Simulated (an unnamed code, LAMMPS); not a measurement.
## Glassy Na2Si4O9 (90 atoms): a short ab initio trajectory

How do the atoms of glassy Na2Si4O9 (90 atoms) move, and what local order do they keep?

Calculated with the unnamed code; Kohn-Sham DFT, PBE, PAW (set soft_2), plane waves.

**Experiments to compare with.** Na-O nearest neighbour distance in sodium silicate glasses from Zotov and Keppler (1998), who studied sodium tetrasilicate glass by neutron diffraction (as quoted in “Computer modeling of natural silicate melts: what can we learn from ab   initio simulations”, 2009, arxiv:0907.2530): nearest Na–O distance 2.425 Å. Si-Na distance estimated from earlier sodium K-edge XAFS experiments (refs. 26, 27), quoted for comparison with the simulated glass (as quoted in “Structural and electronic properties of the sodium tetrasilicate glass   Na2Si4O9 from classical and ab initio molecular-dynamics   simulations”, 2001, arxiv:cond-mat/0109263): nearest Si–Na distance 3.8 Å; nearest Na–Na distance 3.2 Å.

## 1. The starting structure

The cell holds 90 atoms: 12 Na, 54 O and 24 Si. Its edges and angles: a = 10.817 Å, b = 10.817 Å, c = 10.817 Å, α = 90.0°, β = 90.0°, γ = 90.0°. 90 atoms (12 Na, 54 O, 24 Si) placed at random at 2.38 g/cm³, melted at 4500 K for 20 ps at fixed volume with the Morse and Coulomb pair potential with partial charges (Pedone, Malavasi, Menziani, Cormack and Segre, J. Phys. Chem. B 110, 11780 (2006)). Quenched from 4500 K to 300 K at 10 K/ps and fixed volume, held 5 ps.

Before any run, some limits are plain. The quench rate of 10 K/ps far exceeds what a furnace or splat quench reaches, so expect more defects and frozen-in strain than in a real sample. The network of bonds at the start is that of the classical potential that made the cell, and needn't be the one that DFT or experiment would give. Only the Γ point is sampled, in a cell whose shortest periodic width is 11 Å.

## 2. How the cell was made

A classical potential makes the cell.

This step: classical MD, Morse and Coulomb pair potential with partial charges (Pedone, Malavasi, Menziani, Cormack and Segre, J. Phys. Chem. B 110, 11780 (2006)) (LAMMPS 22 Jul 2025 - Update 4).

in.lmp

```
# melt-quench of Na12O54Si24
units metal
atom_style charge
boundary p p p
region box block 0 10.8166 0 10.8166 0 10.8166
create_box 3 box
mass 1 22.9898   # Na
mass 2 15.9990   # O
mass 3 28.0850   # Si
create_atoms 1 random 12 53329 NULL overlap 1.5 maxtry 2000
create_atoms 2 random 54 53336 NULL overlap 1.5 maxtry 2000
create_atoms 3 random 24 53343 NULL overlap 1.5 maxtry 2000
pair_style hybrid/overlay pedone 5.5 coul/long 8.0
pair_coeff * * coul/long
pair_coeff 1 2 pedone 0.023363 1.763867 3.006315 5   # Na-O
pair_coeff 2 2 pedone 0.042395 1.379316 3.618701 22   # O-O
pair_coeff 2 3 pedone 0.340554 2.006700 2.100000 1   # Si-O
set type 1 charge 0.6
set type 2 charge -1.2
set type 3 charge 2.4
kspace_style pppm 1.0e-4
neigh_modify delay 0 every 1 check yes
thermo_style custom step time temp pe press density
thermo_modify norm yes
timestep 0.002
thermo 100
min_style cg
minimize 1e-4 1e-4 200 2000
reset_timestep 0
velocity all create 4500 53330 mom yes dist gaussian
fix lim all nve/limit 0.05
fix lan all langevin 4500 4500 0.2 53331 zero yes
thermo 500
run 1000 post no
# [... 7 lines left out ...]
fix md all nvt temp 4500 300 0.2
run 210000 post no
unfix md
thermo 1250
fix md all nvt temp 300 300 0.2
run 2500 post no
unfix md
write_dump all custom glass.dump id type xs ys zs modify sort id
```

Command:

```console
$ lmp -in in.lmp -log none -nocite
```

Numbers of over 12 decimals in the logs are rounded to 6 here.

The log of the run:

```text
LAMMPS (22 Jul 2025 - Update 4)
Created orthogonal box = (0 0 0) to (10.8166 10.8166 10.8166)
Created 12 atoms
Created 54 atoms
Created 24 atoms
PPPM initialization ...
  G vector (1/distance) = 0.38313749
  grid = 12 12 12
  estimated relative force accuracy = 5.4277895e-05
   Step          Time           Temp          PotEng         Press         Density
         0   0              0             -0.96531074     532266.04      2.3800242
        89   0.178          0             -14.755131     -449.18873      2.3800242
Minimization stats:
  Stopping criterion = energy tolerance
  Energy initial, next-to-last, final =
    -0.965310735202564  -14.7539293881527  -14.7551313596282
  Force two-norm initial, final = 311.38824 2.1529199
  Iterations, force evaluations = 89 111
   Step          Time           Temp          PotEng         Press         Density
         0   0              4500          -14.755131      43244.021      2.3800242
       500   1              2011.3401     -14.594635      35610.964      2.3800242
      1000   2              2241.1466     -14.583078      3450.6341      2.3800242
   Step          Time           Temp          PotEng         Press         Density
      1000   2              2241.1466     -14.583078      3450.6341      2.3800242
      1666   3.332          4612.667      -14.135215      28847.025      2.3800242
      3332   6.664          4718.4218     -14.291084      65758.523      2.3800242
      4998   9.996          4635.5455     -14.152073      9953.5134      2.3800242
      6664   13.328         5119.2728     -14.177755      48340.329      2.3800242
      8330   16.66          4648.6896     -14.189768      47591.876      2.3800242
      9996   19.992         4734.3219     -14.109544      50916.502      2.3800242
[... 1 line left out ...]
   Step          Time           Temp          PotEng         Press         Density
[... 12 lines left out ...]
   Step          Time           Temp          PotEng         Press         Density
    221000   442            324.05277     -14.936226     -16780.882      2.3800242
    221250   442.5          280.18166     -14.934576     -16855.709      2.3800242
    222500   445            333.50545     -14.932594     -7790.7451      2.3800242
    223500   447            264.77672     -14.936048     -21494.162      2.3800242
```

## 3. Single point at the start

The forces at the start show how far the geometry lies from a minimum of this functional.

input.yaml

```yaml
crystal:
  lattice:
    - [10.8166, 0.0, 0.0]
    - [0.0, 10.8166, 0.0]
    - [0.0, 0.0, 10.8166]
  atoms:
    - { symbol: Na, position: [0.47816, 0.78291, 0.31879] }
    - { symbol: Na, position: [0.74401, 0.59199, 0.29929] }
    - { symbol: Na, position: [0.35546, 0.05143, 0.4312] }
    - { symbol: Na, position: [0.40109, 0.53474, 0.79726] }
    - { symbol: Na, position: [0.63828, 0.34772, 0.34819] }
    - { symbol: Na, position: [0.68177, 0.45866, 0.7319] }
    - { symbol: Na, position: [0.82052, 0.42371, 0.50018] }
    - { symbol: Na, position: [0.87543, 0.50532, 0.9774] }
    - { symbol: Na, position: [0.67784, 0.87855, 0.15519] }
    - { symbol: Na, position: [0.19499, 0.79632, 0.44698] }
    - { symbol: Na, position: [0.779, 0.15648, 0.26014] }
    - { symbol: Na, position: [0.84617, 0.23092, 0.71096] }
    - { symbol: O, position: [0.90018, 0.4227, 0.78211] }
    - { symbol: O, position: [0.22438, 0.96775, 0.56588] }
    - { symbol: O, position: [0.38694, 0.0313, 0.10919] }
    - { symbol: O, position: [0.03421, 0.75122, 0.29858] }
    - { symbol: O, position: [0.20381, 0.96016, 0.80898] }
    - { symbol: O, position: [0.19807, 0.87108, 0.08039] }
    - { symbol: O, position: [0.59184, 0.65369, 0.17708] }
    - { symbol: O, position: [0.26344, 0.21076, 0.64276] }
    - { symbol: O, position: [0.62722, 0.75722, 0.4822] }
    - { symbol: O, position: [0.20101, 0.69047, 0.90027] }
    - { symbol: O, position: [0.42418, 0.6054, 0.44274] }
    - { symbol: O, position: [0.82564, 0.85882, 0.58019] }
    - { symbol: O, position: [0.24172, 0.77226, 0.67884] }
    - { symbol: O, position: [0.97453, 0.95024, 0.90935] }
    - { symbol: O, position: [0.46211, 0.26124, 0.10062] }
    - { symbol: O, position: [0.10315, 0.15339, 0.47046] }
    - { symbol: O, position: [0.62584, 0.08042, 0.13383] }
    - { symbol: O, position: [0.96294, 0.71631, 0.00298] }
    - { symbol: O, position: [0.19193, 0.63753, 0.1442] }
    - { symbol: O, position: [0.62164, 0.09827, 0.6956] }
    - { symbol: O, position: [0.17738, 0.07209, 0.24779] }
    - { symbol: O, position: [0.73603, 0.22649, 0.5221] }
    - { symbol: O, position: [0.46261, 0.34593, 0.70425] }
    - { symbol: O, position: [0.77043, 0.70778, 0.77039] }
    - { symbol: O, position: [0.12282, 0.14815, 0.9479] }
    - { symbol: O, position: [0.63215, 0.50907, 0.47636] }
    - { symbol: O, position: [0.59649, 0.66105, 0.93655] }
    - { symbol: O, position: [0.4177, 0.96582, 0.70969] }
    - { symbol: O, position: [0.90987, 0.89955, 0.14116] }
    - { symbol: O, position: [0.38578, 0.72748, 0.05221] }
    - { symbol: O, position: [0.19954, 0.56398, 0.37339] }
    - { symbol: O, position: [0.1293, 0.36367, 0.85121] }
    - { symbol: O, position: [0.05752, 0.10697, 0.71834] }
    - { symbol: O, position: [0.5313, 0.62979, 0.66393] }
    - { symbol: O, position: [0.33329, 0.38946, 0.50335] }
    - { symbol: O, position: [0.4889, 0.19119, 0.5164] }
    - { symbol: O, position: [0.00089, 0.24172, 0.27177] }
    - { symbol: O, position: [0.01772, 0.49505, 0.24456] }
    - { symbol: O, position: [0.35865, 0.42792, 0.26543] }
    - { symbol: O, position: [0.97794, 0.99803, 0.33747] }
    - { symbol: O, position: [0.24667, 0.33429, 0.06413] }
    - { symbol: O, position: [0.0106, 0.75669, 0.73311] }
    - { symbol: O, position: [0.3058, 0.88785, 0.29459] }
    - { symbol: O, position: [0.00269, 0.33776, 0.0578] }
    - { symbol: O, position: [0.76997, 0.8251, 0.96546] }
    - { symbol: O, position: [0.61924, 0.88366, 0.81076] }
    - { symbol: O, position: [0.80548, 0.8363, 0.34551] }
    - { symbol: O, position: [0.81123, 0.3837, 0.23666] }
    - { symbol: O, position: [0.43965, 0.49527, 0.05355] }
    - { symbol: O, position: [0.50969, 0.07682, 0.91594] }
    - { symbol: O, position: [0.05448, 0.32833, 0.62734] }
    - { symbol: O, position: [0.88581, 0.62813, 0.56938] }
    - { symbol: O, position: [0.11495, 0.5524, 0.7193] }
    - { symbol: O, position: [0.65893, 0.00047, 0.47115] }
    - { symbol: Si, position: [0.37639, 0.38162, 0.11936] }
    - { symbol: Si, position: [0.04362, 0.42332, 0.73779] }
    - { symbol: Si, position: [0.3305, 0.50087, 0.40827] }
    - { symbol: Si, position: [0.91384, 0.84647, 0.99357] }
    - { symbol: Si, position: [0.56484, 0.62255, 0.52726] }
    - { symbol: Si, position: [0.08348, 0.03169, 0.8544] }
    - { symbol: Si, position: [0.87937, 0.73584, 0.66046] }
    - { symbol: Si, position: [0.50651, 0.63217, 0.0602] }
    - { symbol: Si, position: [0.62998, 0.13476, 0.55138] }
    - { symbol: Si, position: [0.67728, 0.75924, 0.86579] }
    - { symbol: Si, position: [0.11519, 0.1935, 0.61284] }
    - { symbol: Si, position: [0.12983, 0.29649, 0.98155] }
    - { symbol: Si, position: [0.22941, 0.7324, 0.03591] }
    - { symbol: Si, position: [0.38623, 0.28705, 0.59867] }
    - { symbol: Si, position: [0.06975, 0.11952, 0.33606] }
    - { symbol: Si, position: [0.14585, 0.69528, 0.7582] }
    - { symbol: Si, position: [0.93452, 0.86544, 0.28104] }
    - { symbol: Si, position: [0.94874, 0.36118, 0.203] }
    - { symbol: Si, position: [0.26529, 0.96979, 0.17744] }
    - { symbol: Si, position: [0.72379, 0.86818, 0.47] }
    - { symbol: Si, position: [0.50315, 0.12166, 0.0603] }
    - { symbol: Si, position: [0.27462, 0.91968, 0.6861] }
    - { symbol: Si, position: [0.54049, 0.00883, 0.7889] }
    - { symbol: Si, position: [0.10798, 0.61115, 0.26633] }
kpoints:
  mp_grid: { grid: [1, 1, 1] }
hamiltonian:
  xc: pbe
scf:
  occupations: { method: fixed }
output:
  forces: true
  stress: true
```

Command:

```console
$ dft run input.yaml --threads 4 --pin off --max-ram 8192MiB --backend cpu --events-out ev --progress --plain --runs-dir out
```

The log of the run:

```text
Engine: dft, x86_64-unknown-linux-gnu
Pseudopotentials: kind: paw
Pseudopotential: Na, paw, valence charge 9, recommended cutoff 420 eV (normal), Na.paw
Pseudopotential: O, paw, valence charge 6, recommended cutoff 420 eV (normal), O.paw
Pseudopotential: Si, paw, valence charge 4, recommended cutoff 420 eV (normal), Si.paw
[... 5 lines on functional and potentials left out ...]
Crystal: 90 atoms, lattice volume = 1265.530 Å³
Basis set: ecut = 420 eV, 24837 PW (Γ), exchange–correlation on 150×150×150 points (8 copies of the dense FFT grid, shifted against one another)
Bands: 354, of which v1, the nominal top of the filled ones, is band 264 counted from 1 (263 counted from 0)
Symmetry: 1 space group operations
Space group: P1 (ITA 1), of the structure as read, at distance tolerance 1.1e-4 Å
k-points: 1
[... 7 lines on functional and potentials left out ...]
Initial density: superposition of atomic densities (neutral atoms: chi_scale 0, normalization atom), corrected by the library's trained network
Initial wavefunctions: pseudopotential atomic-orbital guess
Functional: x = pbe(κ = 0.804, μ = 0.219515), c = pbe(β = 0.066725)
SCF iter   1: F=—  HF=-63824.297029 eV  |F-HF|=—  |Δ(HF+E_count)|=         —  Δρ=2.13e-3  dr2=7.91e-2  ethr=1.77e-3  ⟨swp⟩=5.0  Hψ=1207  notcnv=0  defer=88
preconditioner: auto → Resta (q_TF=auto, 2.358 Å⁻¹)  ε∞=2.7  [insulator: Δε(μ)=2.855 eV  Ē_g=17.912 eV  n_scr=256 (ndim 8)  ℏωp=23.4 eV  f_vac=0.190  ε∞_Penn≈2.7]
SCF iter   2: F=—  HF=-63824.285855 eV  |F-HF|=—  |Δ(HF+E_count)|=   1.12e-2  Δρ=1.10e-3  dr2=1.82e-2  ethr=1.50e-5  ⟨swp⟩=3.0  Hψ=615  notcnv=0  defer=88
SCF iter   3: F=—  HF=-63824.287876 eV  |F-HF|=—  |Δ(HF+E_count)|=   2.02e-3  Δρ=5.27e-4  dr2=4.74e-3  ethr=3.46e-6  ⟨swp⟩=3.0  Hψ=446  notcnv=0  defer=78
automatic band count: iteration 3 solves 344 bands in place of 354: the levels show a gap, and the empty bands left out lie too high to hold charge; the band table lists the bands solved (type scf.n_extra_bands for more)
SCF iter   4: F=—  HF=-63824.287651 eV  |F-HF|=—  |Δ(HF+E_count)|=   2.25e-4  Δρ=1.64e-4  dr2=4.07e-4  ethr=8.98e-7  ⟨swp⟩=2.0  Hψ=445  notcnv=0  defer=78
SCF iter   5: F=—  HF=-63824.287708 eV  |F-HF|=—  |Δ(HF+E_count)|=   5.75e-5  Δρ=1.01e-4  dr2=1.13e-4  ethr=7.71e-8  ⟨swp⟩=2.0  Hψ=525  notcnv=0  defer=78
SCF iter   6: F=—  HF=-63824.287716 eV  |F-HF|=—  |Δ(HF+E_count)|=   7.96e-6  Δρ=2.55e-5  dr2=7.30e-6  ethr=2.14e-8  ⟨swp⟩=2.0  Hψ=447  notcnv=0  defer=74
SCF iter   7: F=—  HF=-63824.285755 eV  |F-HF|=—  |Δ(HF+E_count)|=   1.96e-3  Δρ=1.13e-5  dr2=1.44e-6  ethr=1.38e-9  ⟨swp⟩=2.0  Hψ=608  notcnv=0  defer=73
SCF iter   8: F=—  HF=-63824.285756 eV  |F-HF|=—  |Δ(HF+E_count)|=   9.53e-7  Δρ=4.58e-6  dr2=2.31e-7  ethr=2.73e-10  ⟨swp⟩=2.0  Hψ=466  notcnv=0  defer=73
SCF iter   9: F=-63824.285756 eV  HF=-63824.285756 eV  |F-HF|=4.13e-9  |Δ(HF+E_count)|=   1.10e-7  Δρ=2.12e-6  dr2=4.94e-8  ethr=1.89e-11  ⟨swp⟩=4.0  Hψ=1044  notcnv=0
SCF 1 converged in 9 iterations: F = -63824.285756 eV  dr2 = 4.94e-8
  greatest PAW one-centre occupation: 0.999 electrons in one spin orbital (limit 2), on the Na atom at site 2 (counted from 0), in its partial waves of l = 0
SCF converged after 9 iterations
Free energy (F): -63824.285756 eV
Harris-Foulkes:  -63824.285756 eV  (|F-HF|=4.13e-9)
Internal energy: -63824.285756 eV  (E = F + TS)
E sigma→0 (E₀):  -63824.285756 eV
Fermi energy:    3.613761 eV
--- Per-component energies (eV) ---
  E_band       = -4404.841369
  E_kinetic    = 12176.358761
  E_local      = -45164.931677  (includes V_loc(G=0)·N_el)
  E_nonlocal   = 4558.296826
  E_hartree    = 16714.067523
  E_xc         = -5827.660514
  E_vxc        = -6875.417954  (∫ρ·V_xc dr)
  E_paw        = -24054.351718  (= ΣΔE_a)
  E_vpaw       = -2527.424290  (= ΣTr[D̂ρ^β])
  E_aug_tail   = 0.137856  (compensation charges beyond the density's cutoff)
  E_ewald      = -22226.202813
  E_smearing   = -0.000000  (= −TS)
  E_closure    = 0.000000  (closes the sum)
  Σ components = -63824.285756   (vs F -63824.285756, Δ=0.00e0)
--- Forces (eV/Å), atoms counted from 1 ---
  atom   1  Na    -0.48938754    -0.42475015    -0.30987321
  atom   2  Na     0.08922778     0.22145185     0.08935156
  atom   3  Na    -0.23924050    -0.25796969    -0.02308045
  atom   4  Na     0.13261847    -0.21686868    -0.41517398
  atom   5  Na    -1.03382950     0.08082637     0.13315503
  atom   6  Na    -0.57868977     0.63070571    -0.37616639
  atom   7  Na     0.71432412     0.61508036     0.35391344
  atom   8  Na     0.44449783     0.78500237    -0.29143233
  atom   9  Na     0.00215921     0.04341593    -0.58380258
  atom  10  Na     0.07736346     0.26823785     0.31090233
  atom  11  Na    -0.04284429    -0.54366563    -0.24304276
  atom  12  Na     0.01604649    -0.61499157     0.10428454
  atom  13  O     -0.17644278    -0.09601384    -0.27421950
  atom  14  O     -0.96635723     1.25741229    -3.60145703
[...]
atom  89  Si    -0.69257054    -1.21705052    -1.01782923
  atom  90  Si    -0.73495671     1.17795061    -1.70099041
  max |Σ_I F_I| component: 5.88e-5 eV/Å
--- Stress (GPa, compression-positive) ---
        2.682078      -0.962340       0.319270
       -0.962341       2.720817      -1.130640
        0.319271      -1.130640       4.525279
  P = ⅓ Tr σ = 3.3094 GPa (33.094 kbar)
```

Run time: 11 s. Hardware: 4 threads of Intel Xeon Platinum 8259CL at 2.50GHz (Skylake/Cascade Lake), shared host; peak memory 1.5 GiB.

Read from the output:

```yaml
free_energy: -63824.2858 eV
free_energy_per_atom: -709.1587 eV/atom
scf_cycles: 9
pressure: 3.309 GPa
r_m_s_force_component: 1.229 eV/Å
longest_force: 4.478 eV/Å
fermi_energy: 3.614 eV
```

The r.m.s. force component of 1.2 eV/Å and the pressure of 3.3 GPa set the starting point.

Neighbours are counted within 2.12 Å (O-Si), 2.73 Å (O-Na).

Length of the force by element and coordination:

```tsv
element	coordination	atoms	mean length of the force (eV/Å)	spread	least	most
Na	all	12	0.664	0.256	0.255	1.05
Na	2	1	0.487	0	0.487	0.487
Na	3	7	0.734	0.305	0.255	1.05
Na	4	2	0.671	0.0472	0.624	0.718
Na	5	2	0.502	0.0838	0.418	0.585
O	all	54	1.80	0.945	0.340	4.48
O	2	31	1.65	0.912	0.505	4.48
O	3	17	2.09	0.782	0.579	3.94
O	4	6	1.74	1.28	0.340	4.14
Si	all	24	2.63	0.715	1.46	3.93
```

[end of part 1 of 2]

[Logs are printed without paths, hosts, clocks, repeated set-up lines and the standing remarks that a program may print on its own settings, such as how far it seeks lower states.]

[Hosts, paths, dates, database ids (printed as entryN), source tags and the programs' standing remarks are cut or masked in the printed files.]
